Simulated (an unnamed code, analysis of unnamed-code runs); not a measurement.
# Migration in YPO4 (I4_1/amd): V_O hop (2.6 Å), charge 0, part 2 of 2

How high is the barrier when O changes place in YPO4 (I4_1/amd)? The case: V_O hop (2.6 Å), charge 0, in a cell of 48 host atoms with 1 O taken out.

unnamed code; plane-wave PAW DFT, PBEsol; nudged elastic band between two relaxed defect structures.

So far, barrier forward (eV): step 4 (nudged elastic band, charge 0) 3.64.

**5. Single point at the top of the path, PBEsol**

A single point at the top of the band gives the levels near the gap and the populations there.

This step: plane-wave PAW DFT, PBEsol; single point of a defect supercell on a structure of the PBEsol path.

The input, q0.top.probe/input.yaml:

```yaml
crystal:
  lattice:
    - [0.0, 6.89167441, 6.00136777]
    - [6.89167441, 0.0, 6.00136777]
    - [6.89167441, 6.89167441, 0.0]
  atoms:
    - { symbol: "Y", position: [-0.00048778, 0.00468631, 0.00617459] }
    - { symbol: "Y", position: [0.26651687, 0.24226227, 0.25337127] }
    - { symbol: "Y", position: [0.50573676, 0.49167064, 0.50613247] }
    - { symbol: "Y", position: [0.76093875, 0.74875665, 0.74210905] }
    - { symbol: "Y", position: [0.12850391, 0.63822683, 0.85899748] }
    - { symbol: "Y", position: [0.38395054, 0.86901086, 0.12377931] }
    - { symbol: "Y", position: [0.62927519, 0.12342565, 0.37932023] }
    - { symbol: "Y", position: [0.88150704, 0.37227156, 0.62510899] }
    - { symbol: P, position: [0.13155002, 0.62197747, 0.37350647] }
    - { symbol: P, position: [0.37871817, 0.87682543, 0.62663318] }
    - { symbol: P, position: [0.63472707, 0.11889644, 0.87512112] }
    - { symbol: P, position: [0.80385604, 0.42563817, 0.1126582] }
    - { symbol: P, position: [0.00587213, 0.00767612, 0.4862099] }
    - { symbol: P, position: [0.25119554, 0.24835152, 0.75880187] }
    - { symbol: P, position: [0.49858996, 0.50086971, -0.00436056] }
    - { symbol: P, position: [0.75699067, 0.74432335, 0.25029163] }
[... 27 atom lines left out ...]
    - { symbol: O, position: [0.25808085, 0.40943435, 0.76794003] }
    - { symbol: O, position: [0.4902039, 0.6722418, -0.00199803] }
    - { symbol: O, position: [0.74880089, 0.9151617, 0.25489712] }
    - { symbol: O, position: [0.99526759, 0.18088212, 0.48759146] }
basis:
  ecutwfc: 420
  xc_grid: 2
hamiltonian:
  xc: pbesol
kpoints:
  mp_grid: { grid: [1, 1, 1] }
scf:
  occupations: { method: fixed }
  max_iter: 100
output:
  forces: true
  eigenvalues: true
  eigenstates: { localisation: true }
  populations: true
  write_density: true
  write_potential: true
  volumetric_format: npy
  elf: true
checkpoint:
  write: "../q0.top.probe.run"
  compress: false
  write_wavefunctions: false
  write_every: 100000
```

Command:

```bash
> dft run input.yaml --threads 4 --pin off --max-ram 7536MiB --backend cpu --events-out ev --progress --plain --runs-dir out
```

Wall time 5.9 s (4 threads of Arm Neoverse V1, shared host); peak memory 0.73 GiB.

Read from the output:

- free energy: -53729.2504 eV

From eigenstates.tsv, first k-point; energies on the run's zero. The participation number counts the atoms that a state is spread over, of 47; bands count from 0.

```tsv
spin	band	energy (eV)	occupation	participation	largest share on	share
both	151	6.071	2.00	13.5	O42	0.18
both	152	6.122	2.00	16.6	O44	0.14
both	153	6.204	2.00	11.4	O33	0.18
both	154	6.415	2.00	19.4	O27	0.14
both	155	6.609	2.00	7.3	O27	0.30
both	156	9.464	2.00	4.6	P12	0.36
both	157	10.434	0.00	5.4	P12	0.38
both	158	11.925	0.00	9.0	Y2	0.26
both	159	12.539	0.00	4.9	Y2	0.43
both	160	12.675	0.00	19.5	Y5	0.12
both	161	12.693	0.00	15.0	Y6	0.18
```

Under PBEsol at the zone centre alone, the highest filled state is spread over 5 of 47 atoms, and the lowest empty one, 0.97 eV above it, is spread over 5 of 47 atoms.

Löwdin populations of the atoms near the centre, and their excess over far atoms of the same element, which can also hold differences between inequivalent host sites (the log counts sites from 0):

```tsv
atom	distance from the centre (Å)	electrons	excess
P12	1.23	3.677	0.813
O36	1.41	6.652	-0.070
O27	2.06	6.669	-0.052
O43	2.44	6.667	-0.055
O47	2.82	6.721	-0.001
O31	2.97	6.722	0.001
O35	2.97	6.733	0.011
O20	3.05	6.700	-0.022
```

Electrostatic potential energy in the ab plane at fractional z = 0.212, through the centre, with atoms of Y and P and O within 0.45 Å of it. With pseudopotentials it is smooth inside the atoms' cores, unlike the true potential.

Values in eV, 13 rows by 16 columns, each cell a mean:
```
 12  13  12   8   2   2   7  12  13  13  12 -11 -26   0  10  10
 10  -1   5   6 -10 -25 -12   6  11  10   8  -4 -18  -3  10  11
  8 -28 -31   0  -1 -21 -22   0  -2 -27 -14 -27 -34 -13   8  12
 13   2 -15   0   8   4   1   5   7 -15 -19 -12 -33 -28   3  12
 13  13  11   9  10  11  11  11  12  12  11  10   3   0   7  12
 13  13  13  12  11  12  13  13  13  13  13  12  12  12  12  13
 13  12  12  12  12  12  13  13  13  13  11   7   8  12  13  13
 12  10   7   5   6  10  11   7  11  12   9  -2  -9   4  11  13
 12   9   0 -21 -25  -7   4 -22 -16   9  10   4  -5   1  10  12
 12  10   3 -24 -37 -33  -4   0 -10   6   8   7   7   8  11  13
 13  12  10   0 -20 -26  -6   8  11  10   7   6   7   7  12  14
 14  13  12  10   7   5   7  10  12  12  10   8   9  10  12  13
 13  13  12   8   9  10  11  12  13  13  13   8   7  10  11  12
```
Columns run along a (9.1 Å; values clipped at the 3rd and 97th percentile), rows up along b (9.1 Å). Atoms in or near the plane, at fractional coordinates: Y at (0.27, 0.24), P at (0.76, 0.74), O at (0.59, 0.75), O at (0.51, 0.33), O at (0.13, 0.79), O at (0.75, 0.92).

Valence density in the ab plane at fractional z = 0.212, through the centre, with atoms of Y and P and O within 0.45 Å of it. It is the smooth field of the valence electrons, not physical close to the nuclei.

Values in e/Å³, 13 rows by 16 columns, each cell a mean:
```
0.1 0.1 0.1 0.2 0.4 0.3 0.1 0.1 0.1 0.1 0.3 2.0 3.7 1.1 0.1 0.1
0.4 1.3 0.8 0.2 0.7 1.5 0.8 0.2 0.4 0.4 0.3 0.9 2.4 1.3 0.2 0.1
0.6 4.3 5.0 1.0 0.4 1.3 1.3 0.4 1.2 3.9 2.1 0.7 0.6 0.6 0.2 0.1
0.1 1.0 2.5 1.1 0.2 0.2 0.3 0.2 0.5 2.7 2.7 0.9 0.5 0.7 0.5 0.1
0.0 0.1 0.2 0.2 0.1 0.1 0.1 0.1 0.1 0.2 0.3 0.3 0.2 0.4 0.4 0.2
0.0 0.0 0.1 0.1 0.1 0.0 0.0 0.0 0.0 0.0 0.1 0.1 0.1 0.1 0.1 0.1
0.0 0.0 0.1 0.1 0.1 0.1 0.1 0.1 0.0 0.1 0.2 0.3 0.3 0.1 0.0 0.0
0.0 0.0 0.1 0.2 0.2 0.1 0.4 0.7 0.3 0.1 0.2 0.7 0.8 0.4 0.1 0.0
0.0 0.0 0.2 1.2 1.7 0.7 0.7 3.1 2.7 0.4 0.1 0.4 0.6 0.4 0.1 0.0
0.0 0.0 0.2 1.6 3.4 2.6 0.6 1.1 1.9 0.6 0.2 0.2 0.5 0.5 0.2 0.0
0.0 0.0 0.1 0.4 1.4 1.7 0.5 0.1 0.2 0.2 0.1 0.2 0.5 0.8 0.4 0.1
0.0 0.1 0.3 0.4 0.2 0.2 0.1 0.1 0.0 0.0 0.1 0.1 0.2 0.3 0.2 0.1
0.0 0.0 0.2 0.6 0.4 0.1 0.1 0.1 0.0 0.0 0.2 0.6 0.5 0.2 0.1 0.0
```
Columns run along a (9.1 Å), rows up along b (9.1 Å). Atoms in or near the plane, at fractional coordinates: Y at (0.27, 0.24), P at (0.76, 0.74), O at (0.59, 0.75), O at (0.51, 0.33), O at (0.13, 0.79), O at (0.75, 0.92).

ELF in the ab plane at fractional z = 0.212, through the centre, with atoms of Y and P and O within 0.45 Å of it. It is the smooth field of the valence electrons, not physical close to the nuclei.

Ten even steps from '_' (0.01) to '@' (0.85), each cell a mean:
```
________..----::..______________::%%@@@@@@@@++..____
--++==::____..::==--..__________..++%%%%%%@@%%::____
**@@@@%%==..::**%%%%++....++**==::--##%%%%@@%%==__..
##@@@@@@@@==..**@@@@%%==::%%@@%%##++==##%%##**--__..
**@@##++%%##::--%%@@@@++::##@@%%%%%%++..::==--..____
--%%%%**##%%==..::++**==..**@@####@@##..__::==--..__
__==##%%@@%%++..__......__--%%@@%%@@%%==..==##++--__
____::++****==..__..________==%%@@%%**==--++****==::
______....::::..______________--====--::::--====--::
________....________________________________..::::..
______..::::..____________________....______________
______..::::::________________..::::::::::..________
________......______......____..::--======--::..____
__________________..++****==..__::==++****++==--::__
________..::--..__::##@@@@%%++....--++####**++==::..
______..++%%@@%%==::**@@@@@@@@==....--==++++==--::..
______..**@@@@@@@@++==%%@@@@@@##..__..::--::::::..__
________==@@@@%%@@@@--++@@@@@@##::__..--====--::..__
________..++@@@@@@@@++..++##%%++..__..--##%%##==::__
____..::::..==##@@%%==____::--::______::**@@@@##==..
____::++**==::..----..__________________--##%%##==..
____::**%%%%**::__________________________::++++--..
____..++%%@@%%++..__..::..______::++++==::____....__
______::**%%##++..____....______--%%@@@@%%==..______
```
Columns run along a (9.1 Å), rows up along b (9.1 Å). Atoms in or near the plane, at fractional coordinates: Y at (0.27, 0.24), P at (0.76, 0.74), O at (0.59, 0.75), O at (0.51, 0.33), O at (0.13, 0.79), O at (0.75, 0.92).

The distance between the highest filled and the lowest empty level goes from 4.48 eV at the start to 0.97 eV at the top.

**6. Outcome**

```
barrier forward                         : 3.64 eV (in doubt, see below)
barrier backward                        : 3.64 eV
end less start                          : 0.00 eV
hop length                              : 2.57 Å
band iterations, as the log counts them : 41
```

The top of the band lies 3.64 eV above the start and 3.64 eV above the end, which are alike in energy and neighbours. The path has 2 maxima, and only the highest was climbed; it lies 1.95 eV above the dip at image 3. In at least one step between neighbouring images a covalent bond changes partner or an atom goes far. The images sample such a step coarsely, so the top may lie higher. The order of the top as a saddle was not checked for all atoms, so a bent path could be lower. Limits: sampling at the zone centre alone can move energies of charged and open-shell states by tenths of an eV or more in cells of this size.

[Logs are printed without paths, hosts, clocks, repeated set-up lines and the standing remarks that a program may print on its own settings, such as how far it seeks lower states.]

[Hosts, paths, dates, database ids (printed as entryN), source tags and the programs' standing remarks are cut or masked in the printed files.]
